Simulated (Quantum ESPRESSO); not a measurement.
# The valence band of TiS2 as photoemission sees it, part 7 of 22

Wanted: projected DOS of TiS2, weighted into photoemission and X-ray emission spectra, at several levels of theory.

Quantum ESPRESSO 7.5; DFT, PBE, plane waves, ultrasoft GBRV pseudopotentials, scalar-relativistic (the session's first sound run).

So far. Step 5 (The base run: bands): Of the bands kept, 3 cross the Fermi level on this path. Step 6 (With a Hubbard U: self-consistent run): At this level the gap is 0.53 eV on the k-mesh of the self-consistent run, which can miss the band edges.

The database entry behind the starting cell is an old determination (1949), so it need not match the best structure at ambient conditions.

### 8. Projected DOS and spectra

Level of this step: DFT, PBE+U, plane waves, ultrasoft GBRV pseudopotentials, scalar-relativistic (Quantum ESPRESSO).

projwfc.x splits the states by atom and shell, which the spectra need, since each shell has its own cross section.

The input, projwfc.in:

```
&projwfc
  prefix = 'pes'
  outdir = './tmp'
  filpdos = 'pes'
  ngauss = 0
  degauss = 0.00735
  DeltaE = 0.05
  Emin = -19.73
  Emax = 20.27
/
```

Launch:

```console
$ OMP_NUM_THREADS=1 mpirun -n 4 projwfc.x -nk 4 -in projwfc.in > projwfc.out
```

What it wrote:

```text
[banner, memory and clock lines left out]
Program PROJWFC v.7.5 starts

          URL

     ./tmp/pes.save/

     IMPORTANT: XC functional enforced from input :
     Exchange-correlation= PBE
                           (   1   4   3   4   0   0   0)
     Any further DFT definition will be discarded
     Please, verify this is what you really want

     G-vector sticks info

     Check: negative core charge=   -0.000003

     negative rho (up, down):  1.726E-03 0.000E+00

     Gaussian broadening (read from input): ngauss,degauss=   0    0.007350

     Calling projwave ....

  Problem Sizes
  natomwfc =           18
  nbnd     =           22
  nkstot   =          131
  npwx     =         1681
  nkb      =           54

     Atomic states used for projection
     (read from pseudopotential files):

     state #   1: atom   1 (Ti ), wfc  1 (l=0 m= 1)
     state #   2: atom   1 (Ti ), wfc  2 (l=1 m= 1)
     state #   3: atom   1 (Ti ), wfc  2 (l=1 m= 2)
     state #   4: atom   1 (Ti ), wfc  2 (l=1 m= 3)
     state #   5: atom   1 (Ti ), wfc  3 (l=0 m= 1)
     state #   6: atom   1 (Ti ), wfc  4 (l=2 m= 1)
     state #   7: atom   1 (Ti ), wfc  4 (l=2 m= 2)
     state #   8: atom   1 (Ti ), wfc  4 (l=2 m= 3)
     state #   9: atom   1 (Ti ), wfc  4 (l=2 m= 4)
     state #  10: atom   1 (Ti ), wfc  4 (l=2 m= 5)
     state #  11: atom   2 (S  ), wfc  1 (l=0 m= 1)
     state #  12: atom   2 (S  ), wfc  2 (l=1 m= 1)
     state #  13: atom   2 (S  ), wfc  2 (l=1 m= 2)
     state #  14: atom   2 (S  ), wfc  2 (l=1 m= 3)
     state #  15: atom   3 (S  ), wfc  1 (l=0 m= 1)
     state #  16: atom   3 (S  ), wfc  2 (l=1 m= 1)
     state #  17: atom   3 (S  ), wfc  2 (l=1 m= 2)
     state #  18: atom   3 (S  ), wfc  2 (l=1 m= 3)

 k =   0.0000000000  0.0000000000  0.0000000000
==== e(   1) =   -50.75538 eV ====
     psi = 0.980*[#   1]+0.006*[#  12]+0.006*[#  16]+0.003*[#   5]+0.002*[#  11]
          +0.002*[#  15]
    |psi|^2 = 1.000
==== e(   2) =   -26.93230 eV ====
     psi = 0.990*[#   2]+0.003*[#  11]+0.003*[#  15]+0.001*[#  12]+0.001*[#  16]

    |psi|^2 = 1.000
==== e(   3) =   -26.89628 eV ====
     psi = 0.499*[#   3]+0.499*[#   4]
    |psi|^2 = 1.000
==== e(   4) =   -26.89628 eV ====
     psi = 0.499*[#   3]+0.499*[#   4]
    |psi|^2 = 1.000
==== e(   5) =    -5.84581 eV ====
     psi = 0.350*[#   5]+0.320*[#  11]+0.320*[#  15]+0.008*[#   1]
    |psi|^2 = 1.000
==== e(   6) =    -4.12186 eV ====
     psi = 0.492*[#  11]+0.492*[#  15]+0.008*[#   2]+0.002*[#  12]+0.002*[#  16]

    |psi|^2 = 0.995
==== e(   7) =     2.68071 eV ====
     psi = 0.399*[#  12]+0.399*[#  16]+0.092*[#   6]+0.045*[#   5]+0.025*[#  11]
          +0.025*[#  15]+0.010*[#   1]
    |psi|^2 = 0.994
==== e(   8) =     5.13570 eV ====
     psi = 0.153*[#   9]+0.153*[#  10]+0.127*[#  13]+0.127*[#  14]+0.127*[#  17]
          +0.127*[#  18]+0.086*[#   7]+0.086*[#   8]
    |psi|^2 = 0.984
==== e(   9) =     5.13570 eV ====
     psi = 0.153*[#   9]+0.153*[#  10]+0.127*[#  13]+0.127*[#  14]+0.127*[#  17]
          +0.127*[#  18]+0.086*[#   7]+0.086*[#   8]
    |psi|^2 = 0.984
==== e(  10) =     7.93495 eV ====
     psi = 0.491*[#  12]+0.491*[#  16]+0.002*[#   2]+0.002*[#  11]+0.002*[#  15]

    |psi|^2 = 0.988
==== e(  11) =     8.01188 eV ====
     psi = 0.247*[#  13]+0.247*[#  14]+0.247*[#  17]+0.247*[#  18]+0.001*[#   3]
          +0.001*[#   4]
    |psi|^2 = 0.989
==== e(  12) =     8.01188 eV ====
     psi = 0.247*[#  13]+0.247*[#  14]+0.247*[#  17]+0.247*[#  18]+0.001*[#   3]
          +0.001*[#   4]
    |psi|^2 = 0.989
==== e(  13) =     9.00424 eV ====
     psi = 0.333*[#   7]+0.333*[#   8]+0.145*[#   9]+0.145*[#  10]
    |psi|^2 = 0.959
==== e(  14) =     9.00424 eV ====
     psi = 0.333*[#   7]+0.333*[#   8]+0.145*[#   9]+0.145*[#  10]
    |psi|^2 = 0.959
==== e(  15) =     9.52725 eV ====
     psi = 0.857*[#   6]+0.046*[#  12]+0.046*[#  16]+0.003*[#   5]+0.001*[#  11]
          +0.001*[#  15]
    |psi|^2 = 0.955
==== e(  16) =    11.29030 eV ====
     psi = 0.184*[#   9]+0.184*[#  10]+0.122*[#  13]+0.122*[#  14]+0.122*[#  17]
          +0.122*[#  18]+0.061*[#   7]+0.061*[#   8]
    |psi|^2 = 0.978
[...]
psi = 0.184*[#   9]+0.184*[#  10]+0.122*[#  13]+0.122*[#  14]+0.122*[#  17]
          +0.122*[#  18]+0.061*[#   7]+0.061*[#   8]
[...]
psi = 0.003*[#  12]+0.003*[#  16]+0.002*[#  11]+0.002*[#  15]
[...]
psi = 0.548*[#   5]+0.139*[#  11]+0.139*[#  15]+0.042*[#  12]+0.042*[#  16]
          +0.001*[#   6]
[...]
psi = 0.047*[#   6]
[...]
k =   0.0000000000  0.0000000000  0.0748902546
[...]
psi = 0.980*[#   1]+0.007*[#  12]+0.007*[#  16]+0.003*[#   5]+0.002*[#  11]
          +0.002*[#  15]
[...]
psi = 0.990*[#   2]+0.003*[#  11]+0.003*[#  15]+0.001*[#  12]+0.001*[#  16]

[...]
psi = 0.499*[#   3]+0.499*[#   4]
[...]
psi = 0.499*[#   3]+0.499*[#   4]
[...]
psi = 0.345*[#   5]+0.321*[#  11]+0.321*[#  15]+0.008*[#   1]+0.003*[#  12]
          +0.003*[#  16]
[...]
+0.003*[#   5]
[...]
+0.030*[#  15]+0.010*[#   1]
[...]
+0.126*[#  18]+0.087*[#   7]+0.087*[#   8]
[...]
+0.126*[#  18]+0.087*[#   7]+0.087*[#   8]
[...]
+0.002*[#   5]+0.002*[#   2]
[...]
+0.001*[#   4]
[...]
+0.001*[#   4]
[...]
psi = 0.331*[#   7]+0.331*[#   8]+0.147*[#   9]+0.147*[#  10]
[...]
psi = 0.331*[#   7]+0.331*[#   8]+0.147*[#   9]+0.147*[#  10]
[...]
+0.004*[#  15]+0.001*[#   1]
[...]
+0.123*[#  18]+0.062*[#   7]+0.062*[#   8]
[...]
+0.123*[#  18]+0.062*[#   7]+0.062*[#   8]
[...]
psi = 0.044*[#   6]
[...]
k =   0.0000000000  0.0000000000  0.1497805092
[...]
+0.002*[#  15]
[...]
psi = 0.990*[#   2]+0.004*[#  11]+0.004*[#  15]
[...]
psi = 0.499*[#   3]+0.499*[#   4]
[...]
psi = 0.499*[#   3]+0.499*[#   4]
[...]
+0.007*[#  16]
[...]
+0.007*[#   2]
[...]
+0.041*[#  15]+0.009*[#   1]
[...]
+0.125*[#  18]+0.088*[#   7]+0.088*[#   8]
[...]
+0.125*[#  18]+0.088*[#   7]+0.088*[#   8]
[...]
+0.014*[#  13]+0.014*[#  14]+0.014*[#  17]+0.014*[#  18]+0.003*[#   9]
          +0.003*[#  10]+0.002*[#   5]+0.002*[#  11]+0.002*[#  15]
[...]
+0.005*[#  11]+0.005*[#  15]+0.004*[#   6]+0.003*[#   5]
[...]
psi = 0.041*[#   6]
[...]
k =   0.0000000000  0.0962250449  0.1497805092
[...]
psi = 0.990*[#   2]+0.003*[#  11]+0.003*[#  15]
[...]
+0.009*[#   6]+0.003*[#  11]+0.003*[#  15]+0.002*[#   5]
[...]
+0.004*[#   9]+0.004*[#  10]+0.002*[#  11]+0.002*[#  15]
[...]
+0.003*[#  11]+0.003*[#  15]+0.002*[#  12]+0.002*[#  16]
[...]
+0.006*[#  11]+0.006*[#  15]+0.002*[#   9]+0.002*[#  10]
[...]
+0.005*[#   6]+0.003*[#   5]+0.003*[#  12]+0.003*[#  16]
[...]
+0.003*[#  17]+0.003*[#  18]+0.003*[#   7]+0.003*[#   8]
[...]
psi = 0.033*[#   6]+0.002*[#   9]+0.002*[#  10]
[...]
k =   0.0000000000  0.0962250449  0.2246707638
[...]
psi = 0.990*[#   2]+0.003*[#  11]+0.003*[#  15]
[...]
+0.023*[#   6]+0.010*[#  11]+0.010*[#  15]+0.006*[#   5]
[...]
+0.003*[#  11]+0.003*[#  15]+0.002*[#  12]+0.002*[#  16]
[...]
+0.009*[#   7]+0.009*[#   8]+0.003*[#   9]+0.003*[#  10]
[...]
+0.002*[#   7]+0.002*[#   8]+0.002*[#  11]+0.002*[#  15]
[...]
k =   0.0000000000  0.0962250449 -0.2995610184
[...]
psi = 0.991*[#   2]+0.003*[#  11]+0.003*[#  15]
[...]
psi = 0.498*[#   3]+0.498*[#   4]
[...]
psi = 0.498*[#   3]+0.498*[#   4]
[...]
psi = 0.002*[#  13]+0.002*[#  14]+0.002*[#  17]+0.002*[#  18]
[...]
k =   0.0000000000  0.1924500897  0.0000000000
[...]
psi = 0.498*[#   3]+0.498*[#   4]
[...]
psi = 0.003*[#  13]+0.003*[#  14]+0.003*[#  17]+0.003*[#  18]
[...]
k =   0.0000000000  0.1924500897  0.0748902546
[...]
psi = 0.498*[#   3]+0.498*[#   4]
[...]
psi = 0.002*[#   7]+0.002*[#   8]
[...]
k =   0.0000000000  0.1924500897  0.1497805092
[...]
psi = 0.498*[#   3]+0.498*[#   4]
[...]
psi = 0.033*[#   6]+0.006*[#   9]+0.006*[#  10]+0.004*[#   5]
[...]
k =   0.0000000000  0.1924500897  0.2246707638
[...]
psi = 0.360*[#   2]+0.315*[#   3]+0.315*[#   4]+0.001*[#  11]
[...]
psi = 0.498*[#   3]+0.498*[#   4]
[...]
k =   0.0000000000  0.1924500897 -0.2995610184
[...]
psi = 0.357*[#   2]+0.317*[#   3]+0.317*[#   4]
[...]
psi = 0.498*[#   3]+0.498*[#   4]
[...]
psi = 0.001*[#   5]+0.001*[#   9]+0.001*[#  10]
[...]
k =   0.0000000000  0.2886751346  0.0000000000
[...]
psi = 0.016*[#   6]+0.003*[#   9]+0.003*[#  10]
[...]
k =   0.0000000000  0.2886751346  0.0748902546
[...]
k =   0.0000000000  0.2886751346  0.1497805092
[...]
k =   0.0000000000  0.2886751346  0.2246707638
[...]
k =   0.0000000000  0.2886751346 -0.2995610184
[...]
k =   0.0000000000  0.3849001794  0.0000000000
[...]
k =   0.0000000000  0.3849001794  0.0748902546
[...]
+0.001*[#  18]
[...]
+0.002*[#   1]
[...]
+0.001*[#   1]
[...]
+0.059*[#  18]+0.052*[#   9]+0.052*[#  10]+0.015*[#  11]+
[... cut ...]
16]+0.015*[#  17]
[...]
+0.002*[#   1]
[...]
k =  -0.0833333333  0.3367876570 -0.1497805092
[...]
+0.002*[#   6]
[...]
k =  -0.0833333333  0.3367876570 -0.2246707638
[...]
+0.002*[#  11]+0.002*[#  15]+0.001*[#   2]
[...]
+0.001*[#   5]
[...]
+0.012*[#  16]+0.003*[#  11]+0.003*[#  15]
[...]
+0.032*[#  18]+0.013*[#  11]+0.013*[#  15]
[...]
+0.013*[#  10]+0.003*[#   1]+0.002*[#   7]+0.002*[#   8]
[...]
+0.002*[#   9]+0.002*[#  10]+0.002*[#  12]+0.002*[#  16]
[...]
k =  -0.0833333333  0.4330127019 -0.0748902546
[...]
+0.002*[#  12]+0.002*[#  16]+0.001*[#   5]
[...]
+0.001*[#  17]+0.001*[#  18]
[...]
+0.002*[#  17]+0.002*[#  18]
[...]
+0.002*[#   1]
[...]
+0.001*[#   3]+0.001*[#   4]
[...]
+0.002*[#   4]+0.002*[#   1]+0.002*[#   6]
[...]
+0.018*[#   6]+0.005*[#  11]+0.005*[#  15]+0.001*[#   5]
[...]
+0.013*[#  11]+0.013*[#  15]+0.006*[#   6]+0.003*[#   2]
[...]
+0.002*[#   3]+0.002*[#   4]+0.002*[#  11]+0.002*[#  15]
[...]
+0.016*[#  18]+0.010*[#   5]+0.008*[#  11]+0.008*[#  15]
[...]
+0.004*[#  16]
[...]
+0.010*[#  12]+0.010*[#  16]
[...]
+0.087*[#  18]+0.015*[#  12]+0.015*[#  16]+0.014*[#   9]+0.014*[#  10]
          +0.006*[#   6]+0.002*[#  11]+0.002*[#  15]+0.001*[#   5]
[...]
+0.112*[#  10]+0.026*[#  13]+0.026*[#  14]+0.026*[#  17]+0.026*[#  18]
          +0.019*[#   6]+0.014*[#  11]+0.014*[#  15]+0.004*[#   5]
    |psi|^2 = 0.974
==== e(  18) =    14.74825 eV ====
     psi = 0.030*[#   5]+0.010*[#   7]+0.010*[#   8]+0.007*[#  12]+0.007*[#  16]
          +0.007*[#  13]+0.007*[#  14]+0.007*[#  17]+0.007*[#  18]+0.003*[#   6]
          +0.002*[#  11]+0.002*[#  15]
    |psi|^2 = 0.100
==== e(  19) =    15.85226 eV ====
     psi = 0.211*[#   5]+0.014*[#  13]+0.014*[#  14]+0.014*[#  17]+0.014*[#  18]
          +0.013*[#   9]+0.013*[#  10]+0.011*[#  12]+0.011*[#  16]+0.007*[#  11]
          +0.007*[#  15]+0.006*[#   7]+0.006*[#   8]+0.004*[#   6]+0.003*[#   1]

    |psi|^2 = 0.346
==== e(  20) =    16.22359 eV ====
     psi = 0.017*[#   5]+0.017*[#   6]+0.009*[#   9]+0.009*[#  10]+0.002*[#  13]
          +0.002*[#  14]+0.002*[#  17]+0.002*[#  18]+0.002*[#   7]+0.002*[#   8]
          +0.001*[#  12]+0.001*[#  16]
    |psi|^2 = 0.068
==== e(  21) =    17.32571 eV ====
     psi = 0.071*[#   5]+0.008*[#  13]+0.008*[#  14]+0.008*[#  17]+0.008*[#  18]
          +0.005*[#  12]+0.005*[#  16]+0.003*[#   6]+0.002*[#  11]+0.002*[#  15]
          +0.002*[#   7]+0.002*[#   8]+0.001*[#   1]
    |psi|^2 = 0.128
==== e(  22) =    18.11752 eV ====
     psi = 0.141*[#   5]+0.016*[#  12]+0.016*[#  16]+0.009*[#  13]+0.009*[#  14]
          +0.009*[#  17]+0.009*[#  18]+0.005*[#  11]+0.005*[#  15]+0.003*[#   7]
          +0.003*[#   8]+0.003*[#   6]+0.002*[#   1]
    |psi|^2 = 0.231

 k =  -0.0833333333  0.4330127019 -0.1497805092
==== e(   1) =   -50.74558 eV ====
     psi = 0.981*[#   1]+0.003*[#  13]+0.003*[#  14]+0.003*[#  17]+0.003*[#  18]
          +0.002*[#  12]+0.002*[#  16]+0.001*[#   5]
    |psi|^2 = 1.000
==== e(   2) =   -26.99654 eV ====
     psi = 0.492*[#   3]+0.492*[#   4]+0.004*[#  12]+0.004*[#  16]+0.002*[#  11]
          +0.002*[#  15]+0.001*[#   5]
    |psi|^2 = 1.000
==== e(   3) =   -26.92418 eV ====
     psi = 0.494*[#   3]+0.494*[#   4]+0.005*[#   2]+0.001*[#  13]+0.001*[#  14]
          +0.001*[#  17]+0.001*[#  18]
    |psi|^2 =
```

Wall time 1.6 s (4 MPI ranks of Intel Xeon Platinum 8488C (Sapphire Rapids), shared host); 5.8 s of CPU time.

Numbers from this step:

| Item | Value |
| --- | --- |
| zero of energy | valence-band maximum |
| gap from the DOS mesh | 0.525 eV |
| share of occupied states in no projected shell | 0.0121 of the occupied states in the window |

The DOS has structure finer than the step of the table below, so its rows give means over 1 eV, whole bins alone (the curve runs from -15.5 to 8.98 eV). Peaks (eV: height): total -12.0: 6.69, -2.8: 8.1, 2.0: 6.89, 2.9: 4.64; S 3p -4.4: 3.22, -2.8: 5.19, -1.4: 2.58, 3.0: 1.58; S 3s -12.0: 6.17; Ti 3d -2.8: 2.65, 1.3: 2.66, 2.0: 6.02, 2.9: 2.90; Ti 4s -4.7: 0.207, 7.1: 0.407, 7.8: 0.357, 8.3: 0.472.

* holds the states left over by the projection beside any projected weight of its own. Table of DOS by E, zero at the valence-band maximum; means over each step; values in states/eV/cell:

| E (eV) | total | S 3p | S 3s | Ti 3d | Ti 4s | Ti 4p* |
| --- | --- | --- | --- | --- | --- | --- |
| -15 | 0 | 0 | 0 | 0 | 0 | 0 |
| -14 | 0.131 | 0.00229 | 0.0866 | 5.2e-5 | 0.0423 | 1.6e-4 |
| -13 | 0.911 | 0.0313 | 0.696 | 0.00666 | 0.171 | 0.00421 |
| -12 | 2.96 | 0.0538 | 2.69 | 0.124 | 0.0656 | 0.0167 |
| -11 | 0 | 0 | 0 | 0 | 0 | 0 |
| -10 | 0 | 0 | 0 | 0 | 0 | 0 |
| -9 | 0 | 0 | 0 | 0 | 0 | 0 |
| -8 | 0 | 0 | 0 | 0 | 0 | 0 |
| -7 | 0 | 0 | 0 | 0 | 0 | 0 |
| -6 | 0.00178 | 0.00132 | 2.0e-5 | 1.7e-4 | 2.6e-4 | 1.5e-5 |
| -5 | 1.45 | 1.12 | 0.0332 | 0.145 | 0.131 | 0.0205 |
| -4 | 2.45 | 1.93 | 0.0762 | 0.305 | 0.0942 | 0.0470 |
| -3 | 3.93 | 2.70 | 0.0625 | 1.04 | 0.0447 | 0.0753 |
| -2 | 2.46 | 2.00 | 0.0513 | 0.335 | 0.0185 | 0.0541 |
| -1 | 1.49 | 1.28 | 0.0176 | 0.160 | 0.00349 | 0.0297 |
| 0 | 0.229 | 0.200 | 0.00126 | 0.0237 | 1.5e-4 | 0.00407 |
| 1 | 1.87 | 0.186 | 0.0146 | 1.56 | 0.0110 | 0.107 |
| 2 | 4.06 | 0.472 | 0.0155 | 3.45 | 0.0259 | 0.101 |
| 3 | 3.46 | 1.15 | 0.0553 | 2.13 | 0.00771 | 0.121 |
| 4 | 0.588 | 0.202 | 0.0158 | 0.354 | 0.00205 | 0.0149 |
| 5 | 0.00680 | 1.6e-4 | 3.9e-5 | 4.6e-5 | 2.9e-4 | 0.00626 |
| 6 | 0.432 | 0.0152 | 0.00285 | 0.00778 | 0.0259 | 0.381 |
| 7 | 1.78 | 0.114 | 0.0286 | 0.0370 | 0.280 | 1.32 |
| 8 | 2.29 | 0.133 | 0.0564 | 0.0583 | 0.338 | 1.70 |

Maxima picked by a test of local sharpness, so broad peaks and shoulders can be missing; peaks within 0.45 eV of a curve's cut are left out. Valence peaks, by row:

| photon energy (eV) | binding energy (eV) | height (% of the maximum within 13 eV) | main shell | its share (%) |
| --- | --- | --- | --- | --- |
| 21.2 | 4.392 | 54.53 | S 3p | 84.8 |
| 21.2 | 2.842 | 100 | S 3p | 65.97 |
| 21.2 | 1.742 | 45.34 | S 3p | 85.72 |
| 100 | 12.04 | 58.79 | S 3s | 86.34 |
| 100 | 4.392 | 44.89 | S 3p | 67.72 |
| 100 | 2.842 | 100 | Ti 3d | 55.56 |
| 100 | 1.792 | 36.73 | S 3p | 68.78 |
| 600 | 12.04 | 100 | S 3s | 97.37 |
| 600 | 4.392 | 33.48 | S 3p | 84.82 |
| 600 | 2.842 | 53.55 | S 3p | 75.65 |
| 600 | 1.692 | 27.24 | S 3p | 88.02 |
| 1487 | 12.04 | 100 | S 3s | 98.89 |
| 1487 | 4.392 | 15.48 | S 3p | 80.01 |
| 1487 | 2.842 | 22.08 | S 3p | 79.98 |
| 1487 | 1.742 | 12.13 | S 3p | 85.77 |
| 5415 | 12.04 | 100 | S 3s | 99.33 |
| 5415 | 4.442 | 5.825 | S 3p | 52.5 |
| 5415 | 3.542 | 4.691 | S 3s | 43.73 |
| 5415 | 2.842 | 6.698 | S 3p | 65.45 |

Spectra as before, but with a recipe of its own (widths, and in some runs the light), which changes peak heights and what is resolved: Gaussian 0.2 eV, Lorentzian 0.2 eV plus 0 times the binding energy, linear light, analyser at 30°, Fermi edge at 20 K; some photon energies differ too.

(Continued in part 8 of 22.)

[Logs are printed without paths, hosts, clocks, repeated set-up lines and the standing remarks that a program may print on its own settings, such as how far it seeks lower states.]

[Hosts, paths, dates, database ids (printed as entryN), source tags and the programs' standing remarks are cut or masked in the printed files.]

[Maps of the electrostatic potential energy from the unnamed code leave out the sawtooth potential of an applied field or a dipole correction, so their vacuum need not be flat; work functions include it.]

[Peak lists hold at most the 14 tallest peaks of each spectrum; further lines can be left out.]
